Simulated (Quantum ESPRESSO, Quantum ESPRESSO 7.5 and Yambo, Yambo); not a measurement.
**Quasiparticle gap of Te2Mo (2H monolayer) in Yambo**

Wanted: ground state, empty states, screening and self-energy for Te2Mo (2H monolayer).

Program: Quantum ESPRESSO 7.5 and Yambo 5.3.0. Level of theory: PBE and many-body steps on it, plane waves. Results are calculated unless marked as measured.

**The experiments to reproduce.**

- Gap 1.352 ± 0.003 eV: free-particle direct gap at K; magneto-absorption of Rydberg excitons; 4 K; monolayer (exfoliated monolayer encapsulated in hBN; kappa assumed 4.4) (“Revealing exciton masses and dielectric properties of monolayer semiconductors with high magnetic fields”, 2019, pmc:6744484).

- Gap 1.175 eV: optical gap, A:1s exciton energy at zero field; optical transmission; 4 K; monolayer (exfoliated monolayer encapsulated in hBN) (“Revealing exciton masses and dielectric properties of monolayer semiconductors with high magnetic fields”, 2019, pmc:6744484).

- Gap 1.9 eV: quasiparticle gap from dI/dV spectrum; scanning tunneling spectroscopy; 9 K; monolayer (MBE-grown monolayer on HOPG, 1H domain) on HOPG (“Electronic Janus lattice and kagome-like bands in coloring-triangular MoTe2 monolayers”, 2023, pmc:10562484).

- Gap 1.1 eV: direct optical gap (A exciton) from PL; photoluminescence; 300 K; monolayer (exfoliated monolayer on 90 nm SiO2/Si) on SiO2/Si (“Direct versus indirect band gap emission and exciton-exciton annihilation in atomically thin molybdenum ditelluride (MoTe2)”, 2016, arxiv:1602.03071).

**1. The starting structure**

The cell holds 3 atoms: 1 Mo and 2 Te. Its edges and angles: a = 3.560 Å, b = 3.560 Å, c = 17.000 Å, α = 90.0°, β = 90.0°, γ = 120.0°. Vacuum lies along c.

The structure was relaxed with PBE. The runs that relaxed it are not among those shown. Spin-orbit coupling is left out unless a step names it.

**2. Ground state**

This step: Quantum ESPRESSO 7.5; DFT, PBE, plane waves, norm-conserving pseudopotentials.

The ground-state density comes first.

pw.in

```
&control
  calculation = 'scf'
  prefix = 'x'
  outdir = 'o'
  pseudo_dir = 'pseudo'
/
&system
  ibrav = 0
  nat = 3
  ntyp = 2
  ecutwfc = 88.0
  nbnd = 36
  force_symmorphic = .true.
/
&electrons
  conv_thr = 1e-10
  electron_maxstep = 80
  mixing_beta = 0.5
/
ATOMIC_SPECIES
  Mo 95.95 Mo.upf
  Te 127.6 Te.upf
CELL_PARAMETERS angstrom
  3.5604221049 0.0000000003 0.0000000000
  -1.7802110527 3.0834159909 0.0000000000
  0.0000000000 0.0000000000 17.0000000000
ATOMIC_POSITIONS crystal
  Mo 0.3333333333 0.6666666667 0.5000000000
  Te 0.6666666667 0.3333333333 0.6064934401
  Te 0.6666666667 0.3333333333 0.3935065599
K_POINTS automatic
  12 12 1 0 0 0
```

Command:

```sh
> OMP_NUM_THREADS=1 mpirun -n 4 pw.x -nk 4 -in pw.in > pw.out
```

What it wrote:

```text
Program PWSCF v.7.5 starts

     This program is part of the open-source Quantum ESPRESSO suite
     for quantum simulation of materials; please cite
         "P. Giannozzi et al., J. Phys.:Condens. Matter 21 395502 (2009);
         "P. Giannozzi et al., J. Phys.:Condens. Matter 29 465901 (2017);
         "P. Giannozzi et al., J. Chem. Phys. 152 154105 (2020);
     in publications or presentations arising from this work. More details at
     Message from routine setup:
     using ibrav=0 with symmetry is DISCOURAGED, use correct ibrav instead

     G-vector sticks info

     bravais-lattice index     =            0
     lattice parameter (alat)  =       6.7282  a.u.
     unit-cell volume          =    1259.4448 (a.u.)^3
     number of atoms/cell      =            3
     number of atomic types    =            2
     number of electrons       =        62.00
     number of Kohn-Sham states=           36
     kinetic-energy cutoff     =      88.0000  Ry
     charge density cutoff     =     352.0000  Ry
     scf convergence threshold =      1.0E-10
     mixing beta               =       0.5000
     number of iterations used =            8  plain     mixing
     Exchange-correlation= PBE
                           (   1   4   3   4   0   0   0)

     celldm(1)=   6.728223  celldm(2)=   0.000000  celldm(3)=   0.000000
     celldm(4)=   0.000000  celldm(5)=   0.000000  celldm(6)=   0.000000

     crystal axes: (cart. coord. in units of alat)
               a(1) = (   1.000000   0.000000   0.000000 )
               a(2) = (  -0.500000   0.866025   0.000000 )
               a(3) = (   0.000000   0.000000   4.774715 )

     reciprocal axes: (cart. coord. in units 2 pi/alat)
               b(1) = (  1.000000  0.577350 -0.000000 )
               b(2) = ( -0.000000  1.154701  0.000000 )
               b(3) = (  0.000000 -0.000000  0.209437 )
     Pseudo is Norm-conserving + core correction, Zval = 14.0
     Generated using ONCVPSP code by D. R. Hamann
     Using radial grid of 1640 points,  6 beta functions with:
     Pseudo is Norm-conserving + core correction, Zval = 24.0
     Generated using ONCVPSP code by D. R. Hamann
     Using radial grid of 1294 points,  8 beta functions with:
     Mo               14.00    95.95000     Mo( 1.00)
     Te               24.00   127.60000     Te( 1.00)

     12 Sym. Ops. (no inversion) found

   Cartesian axes

     site n.     atom                  positions (alat units)
         1        Mo     tau(   1) = (  -0.0000000   0.5773503   2.3873574  )
         2        Te     tau(   2) = (   0.5000000   0.2886751   2.8958332  )
         3        Te     tau(   3) = (   0.5000000   0.2886751   1.8788816  )

     number of k points=    19
                       cart. coord. in units 2pi/alat
        k(    1) = (   0.0000000   0.0000000   0.0000000), wk =   0.0138889
        k(    2) = (  -0.0000000   0.0962250   0.0000000), wk =   0.0833333
        k(    3) = (  -0.0000000   0.1924501   0.0000000), wk =   0.0833333
        k(    4) = (  -0.0000000   0.2886751   0.0000000), wk =   0.0833333
        k(    5) = (  -0.0000000   0.3849002   0.0000000), wk =   0.0833333
        k(    6) = (  -0.0000000   0.4811252   0.0000000), wk =   0.0833333
        k(    7) = (   0.0000000  -0.5773503   0.0000000), wk =   0.0416667
        k(    8) = (   0.0833333   0.1443376   0.0000000), wk =   0.0833333
        k(    9) = (   0.0833333   0.2405626   0.0000000), wk =   0.1666667
        k(   10) = (   0.0833333   0.3367877   0.0000000), wk =   0.1666667
     [... 7 further rows ...]
        k(   18) = (   0.2500000   0.5292377   0.0000000), wk =   0.1666667
        k(   19) = (   0.3333333   0.5773503   0.0000000), wk =   0.0277778

     Dense  grid:   140345 G-vectors     FFT dimensions: (  45,  45, 192)

     Initial potential from superposition of free atoms

     starting charge      61.9982, renormalised to      62.0000
     Starting wfcs are   36 randomized atomic wfcs

     per-process dynamical memory:   144.1 Mb

     Self-consistent Calculation

     iteration #  1     ecut=    88.00 Ry     beta= 0.50

     Threshold (ethr) on eigenvalues was too large:
     Diagonalizing with lowered threshold

     total energy              =   -1262.54544282 Ry
     estimated scf accuracy    <       0.18696190 Ry

     iteration #  2     ecut=    88.00 Ry     beta= 0.50

     total energy              =   -1262.50536626 Ry
     estimated scf accuracy    <       0.53437876 Ry

     iteration #  3     ecut=    88.00 Ry     beta= 0.50

     total energy              =   -1262.59094978 Ry
     estimated scf accuracy    <       0.13032697 Ry

     iteration #  4     ecut=    88.00 Ry     beta= 0.50

     total energy              =   -1262.60238438 Ry
     estimated scf accuracy    <       0.00225035 Ry

     iteration #  5     ecut=    88.00 Ry     beta= 0.50

     total energy              =   -1262.60282276 Ry
     estimated scf accuracy    <       0.00057769 Ry

     iteration #  6     ecut=    88.00 Ry     beta= 0.50

     total energy              =   -1262.60283573 Ry
     estimated scf accuracy    <       0.00005510 Ry

     iteration #  7     ecut=    88.00 Ry     beta= 0.50

     total energy              =   -1262.60285078 Ry
     estimated scf accuracy    <       0.00001093 Ry

     iteration #  8     ecut=    88.00 Ry     beta= 0.50

     total energy              =   -1262.60285060 Ry
     estimated scf accuracy    <       0.00000181 Ry

     iteration #  9     ecut=    88.00 Ry     beta= 0.50

     total energy              =   -1262.60285126 Ry
     estimated scf accuracy    <       0.00000056 Ry

     iteration # 10     ecut=    88.00 Ry     beta= 0.50

     total energy              =   -1262.60285127 Ry
     estimated scf accuracy    <       0.00000009 Ry

     iteration # 11     ecut=    88.00 Ry     beta= 0.50

     total energy              =   -1262.60285129 Ry
     estimated scf accuracy    <          1.2E-09 Ry

     iteration # 12     ecut=    88.00 Ry     beta= 0.50

     total energy              =   -1262.60285129 Ry
     estimated scf accuracy    <          2.9E-10 Ry

     iteration # 13     ecut=    88.00 Ry     beta= 0.50

     End of self-consistent calculation

          k = 0.0000 0.0000 0.0000 ( 17477 PWs)   bands (ev):

  -156.5656-156.5656-106.6138-106.6138-106.6138-106.6138-106.5440-106.5440
   -58.1082 -33.9132 -33.9132 -33.9031 -33.9031 -33.8503 -33.8503 -33.8402
   -33.8402 -33.8281 -33.8198 -32.2483 -32.1233 -32.1233  -9.9051  -8.9848
    -2.2916   0.9034   0.9773   0.9773   1.7380   1.7380   2.1615   5.6279
     5.6279   5.8920   5.8920   6.7213

          k =-0.0000 0.0962 0.0000 ( 17489 PWs)   bands (ev):

  -156.5656-156.5656-106.6139-106.6139-106.6138-106.6138-106.5440-106.5440
   -58.1077 -33.9127 -33.9121 -33.9039 -33.9020 -33.8508 -33.8505 -33.8418
   -33.8404 -33.8276 -33.8192 -32.2442 -32.1316 -32.1249  -9.8124  -8.9201
    -2.1887   0.7195   0.7660   1.0537   1.6133   1.8242   2.1519   5.2433
     5.3552   5.6924   5.7087   6.8881

          k =-0.0000 0.1925 0.0000 ( 17487 PWs)   bands (ev):

  -156.5656-156.5656-106.6139-106.6139-106.6139-106.6139-106.5440-106.5440
   -58.1063 -33.9107 -33.9082 -33.9066 -33.8989 -33.8522 -33.8514 -33.8462
   -33.8406 -33.8260 -33.8175 -32.2332 -32.1541 -32.1290  -9.5434  -8.7328
    -1.9040   0.1988   0.3140   1.2697   1.3069   1.7838   2.0692   4.5420
     4.7506   5.2299   5.8856   7.2040

          k =-0.0000 0.2887 0.0000 ( 17539 PWs)   bands (ev):

     [... further k-points ...]

     highest occupied, lowest unoccupied level (ev):     2.6091    3.6787

!    total energy              =   -1262.60285129 Ry
     estimated scf accuracy    <          1.7E-12 Ry

     The total energy is the sum of the following terms:
     one-electron contribution =   -3694.92976442 Ry
     hartree contribution      =    1809.25375782 Ry
     xc contribution           =    -165.31563230 Ry
     ewald contribution        =     788.38878760 Ry

     convergence has been achieved in  13 iterations

     XML data file, charge density, pseudopotentials, collected wavefunctions

=------------------------------------------------------------------------------=
   JOB DONE.
=------------------------------------------------------------------------------=
```

It took 98 s on 4 MPI ranks of Arm Neoverse V1, shared host; peak memory 0.88 GiB; 6.5 min of CPU time.

This step gave:

* total energy: -17178.5869 eV
* gap: 1.070 eV
* k of the valence top: 0.3333, 0.3333, 0
* k of the conduction bottom: 0.3333, 0.3333, 0
* least direct gap: 1.070 eV

The gap is direct, at (0.333, 0.333, 0.000).

**3. Bands along the symmetry lines**

Levels along a band path, at the cheap level, show where the edges lie and whether the meshes to come will hold them.

pw.in

```
&control
  calculation = 'bands'
  prefix = 'x'
  outdir = 'o'
  pseudo_dir = 'pseudo'
/
&system
  ibrav = 0
  nat = 3
  ntyp = 2
  ecutwfc = 88.0
  nbnd = 37
  force_symmorphic = .true.
/
&electrons
  conv_thr = 1e-9
  electron_maxstep = 80
  diago_full_acc = .true.
  diago_thr_init = 5e-6
/
ATOMIC_SPECIES
  Mo 95.95 Mo.upf
  Te 127.6 Te.upf
CELL_PARAMETERS angstrom
  3.5604221049 0.0000000003 0.0000000000
  -1.7802110527 3.0834159909 0.0000000000
  0.0000000000 0.0000000000 17.0000000000
ATOMIC_POSITIONS crystal
  Mo 0.3333333333 0.6666666667 0.5000000000
  Te 0.6666666667 0.3333333333 0.6064934401
  Te 0.6666666667 0.3333333333 0.3935065599
K_POINTS crystal
  25
  0.00000000 0.00000000 0.00000000 1
  0.06250000 0.00000000 0.00000000 1
  0.12500000 0.00000000 0.00000000 1
  0.18750000 0.00000000 0.00000000 1
  0.25000000 0.00000000 0.00000000 1
  0.31250000 0.00000000 0.00000000 1
  0.37500000 0.00000000 0.00000000 1
  0.43750000 0.00000000 0.00000000 1
  0.50000000 0.00000000 0.00000000 1
  0.47916667 0.04166667 0.00000000 1
  0.45833333 0.08333333 0.00000000 1
  0.43750000 0.12500000 0.00000000 1
  0.41666666 0.16666666 0.00000000 1
  0.39583333 0.20833333 0.00000000 1
  0.37500000 0.25000000 0.00000000 1
  0.35416666 0.29166666 0.00000000 1
  0.33333333 0.33333333 0.00000000 1
  0.29166666 0.29166666 0.00000000 1
  0.25000000 0.25000000 0.00000000 1
  0.20833333 0.20833333 0.00000000 1
  0.16666666 0.16666666 0.00000000 1
  0.12500000 0.12500000 0.00000000 1
  0.08333333 0.08333333 0.00000000 1
  0.04166667 0.04166667 0.00000000 1
  0.00000000 0.00000000 0.00000000 1
```

What it wrote:

```text
[banner, memory and clock lines left out]
Program PWSCF v.7.5 starts

     Atomic positions and unit cell read from directory:
     o/x.save/

     Message from routine setup:
     using ibrav=0 with symmetry is DISCOURAGED, use correct ibrav instead

     G-vector sticks info

     bravais-lattice index     =            0
     lattice parameter (alat)  =       6.7282  a.u.
     unit-cell volume          =    1259.4448 (a.u.)^3
     number of atoms/cell      =            3
     number of atomic types    =            2
     number of electrons       =        62.00
     number of Kohn-Sham states=           37
     kinetic-energy cutoff     =      88.0000  Ry
     charge density cutoff     =     352.0000  Ry
     Exchange-correlation= PBE
                           (   1   4   3   4   0   0   0)

     celldm(1)=   6.728223  celldm(2)=   0.000000  celldm(3)=   0.000000
     celldm(4)=   0.000000  celldm(5)=   0.000000  celldm(6)=   0.000000

     crystal axes: (cart. coord. in units of alat)
               a(1) = (   1.000000   0.000000   0.000000 )
               a(2) = (  -0.500000   0.866025   0.000000 )
               a(3) = (   0.000000   0.000000   4.774715 )

     reciprocal axes: (cart. coord. in units 2 pi/alat)
               b(1) = (  1.000000  0.577350 -0.000000 )
               b(2) = ( -0.000000  1.154701  0.000000 )
               b(3) = (  0.000000 -0.000000  0.209437 )
     Pseudo is Norm-conserving + core correction, Zval = 14.0
     Generated using ONCVPSP code by D. R. Hamann
     Using radial grid of 1640 points,  6 beta functions with:
     Pseudo is Norm-conserving + core correction, Zval = 24.0
     Generated using ONCVPSP code by D. R. Hamann
     Using radial grid of 1294 points,  8 beta functions with:
     Mo               14.00    95.95000     Mo( 1.00)
     Te               24.00   127.60000     Te( 1.00)

     12 Sym. Ops. (no inversion) found

   Cartesian axes

     site n.     atom                  positions (alat units)
         1        Mo     tau(   1) = (  -0.0000000   0.5773503   2.3873574  )
         2        Te     tau(   2) = (   0.5000000   0.2886751   2.8958332  )
         3        Te     tau(   3) = (   0.5000000   0.2886751   1.8788816  )

     number of k points=    25
                       cart. coord. in units 2pi/alat
        k(    1) = (   0.0000000   0.0000000   0.0000000), wk =   0.0800000
        k(    2) = (   0.0625000   0.0360844   0.0000000), wk =   0.0800000
        k(    3) = (   0.1250000   0.0721688   0.0000000), wk =   0.0800000
[...]
[... 13 further rows ...]
        k(   24) = (   0.0416667   0.0721688   0.0000000), wk =   0.0800000
        k(   25) = (   0.0000000   0.0000000   0.0000000), wk =   0.0800000

     Dense  grid:   140345 G-vectors     FFT dimensions: (  45,  45, 192)

     The potential is recalculated from file :
     o/x.save/charge-density

     Starting wfcs are   36 randomized atomic wfcs +    1 random wfcs

     Band Structure Calculation

     End of band structure calculation

          k = 0.0000 0.0000 0.0000 ( 17477 PWs)   bands (ev):

  -156.5656-156.5656-106.6138-106.6138-106.6138-106.6138-106.5440-106.5440
   -58.1082 -33.9132 -33.9132 -33.9031 -33.9031 -33.8503 -33.8503 -33.8402
   -33.8402 -33.8281 -33.8198 -32.2483 -32.1233 -32.1233  -9.9051  -8.9848
    -2.2916   0.9034   0.9774   0.9774   1.7380   1.7380   2.1615   5.6279
     5.6279   5.8920   5.8920   6.7213   7.2546

          k = 0.0625 0.0361 0.0000 ( 17497 PWs)   bands (ev):

  -156.5656-156.5656-106.6139-106.6139-106.6139-106.6138-106.5440-106.5440
[...]
5.5565   5.6750   5.7761   6.8279   7.3212

          k = 0.1250 0.0722 0.0000 ( 17499 PWs)   bands (ev):

  -156.5656-156.5656-106.6139-106.6139-106.6139-106.6139-106.5440-106.5440
[...]
4.9486   5.4790   5.7926   7.0300   7.5125

[...]
k = 0.0417 0.0722 0.0000 ( 17494 PWs)   bands (ev):

  -156.5656-156.5656-106.6139-106.6139-106.6139-106.6138-106.5440-106.5440
[...]
5.4704   5.6897   5.7330   6.8556   7.3431

          k = 0.0000 0.0000 0.0000 ( 17477 PWs)   bands (ev):

  -156.5656-156.5656-106.6138-106.6138-106.6138-106.6138-106.5440-106.5440
[...]
-33.8402 -33.8281 -33.8198 -32.2483 -32.1233 -32.1233  -9.9051  -8.9848
    -2.2916   0.9034   0.9774   0.9774   1.7380   1.7380   2.1615   5.6279
     5.6279   5.8920   5.8920   6.7213   8.1544

     XML data file, pseudopotentials, collected wavefunctions
```

The job ended after 22 s (4 MPI ranks; peak memory 0.62 GiB; 88 s of CPU time).

Numbers from this step:

```
gap                        : 1.070 eV
k of the valence top       : 0.3333, 0.3333, 0
k of the conduction bottom : 0.3333, 0.3333, 0
least direct gap           : 1.070 eV
```

The gap is 1.070 eV, as in the run before at this level.

The electronic bands at the labelled points (eV, zero at the top of the highest filled band):

| point | band 28 | band 29 | band 30 | band 31 | band 32 | band 33 | band 34 | band 35 |
| --- | --- | --- | --- | --- | --- | --- | --- | --- |
| Γ | -1.63 | -0.87 | -0.87 | -0.45 | 3.02 | 3.02 | 3.28 | 3.28 |
| halfway | -1.66 | -1.15 | -1.02 | -0.76 | 1.49 | 2.12 | 2.19 | 3.44 |
| M | -2.26 | -1.62 | -0.73 | -0.33 | 1.38 | 1.71 | 3.25 | 3.61 |
| halfway | -2.64 | -2.08 | -1.61 | -0.19 | 1.35 | 1.97 | 2.41 | 3.61 |
| K | -2.91 | -2.90 | -1.73 | 0.00 | 1.07 | 1.87 | 2.48 | 3.97 |
| halfway | -2.44 | -1.46 | -0.83 | -0.57 | 1.30 | 1.80 | 1.94 | 3.39 |
| Γ | -1.63 | -0.87 | -0.87 | -0.45 | 3.02 | 3.02 | 3.28 | 3.28 |

[end of part 1 of 3]

[Paths, hosts, dates, memory and timing lines, banners, echoed tables and standing remarks are left out of the program output.]

[Logs are printed without paths, hosts, clocks, repeated set-up lines and the standing remarks that a program may print on its own settings, such as how far it seeks lower states.]

[Runs of the session that timed out or met a known fault of the program may be left out.]

[Hosts, paths, dates, database ids (printed as entryN), source tags and the programs' standing remarks are cut or masked in the printed files.]
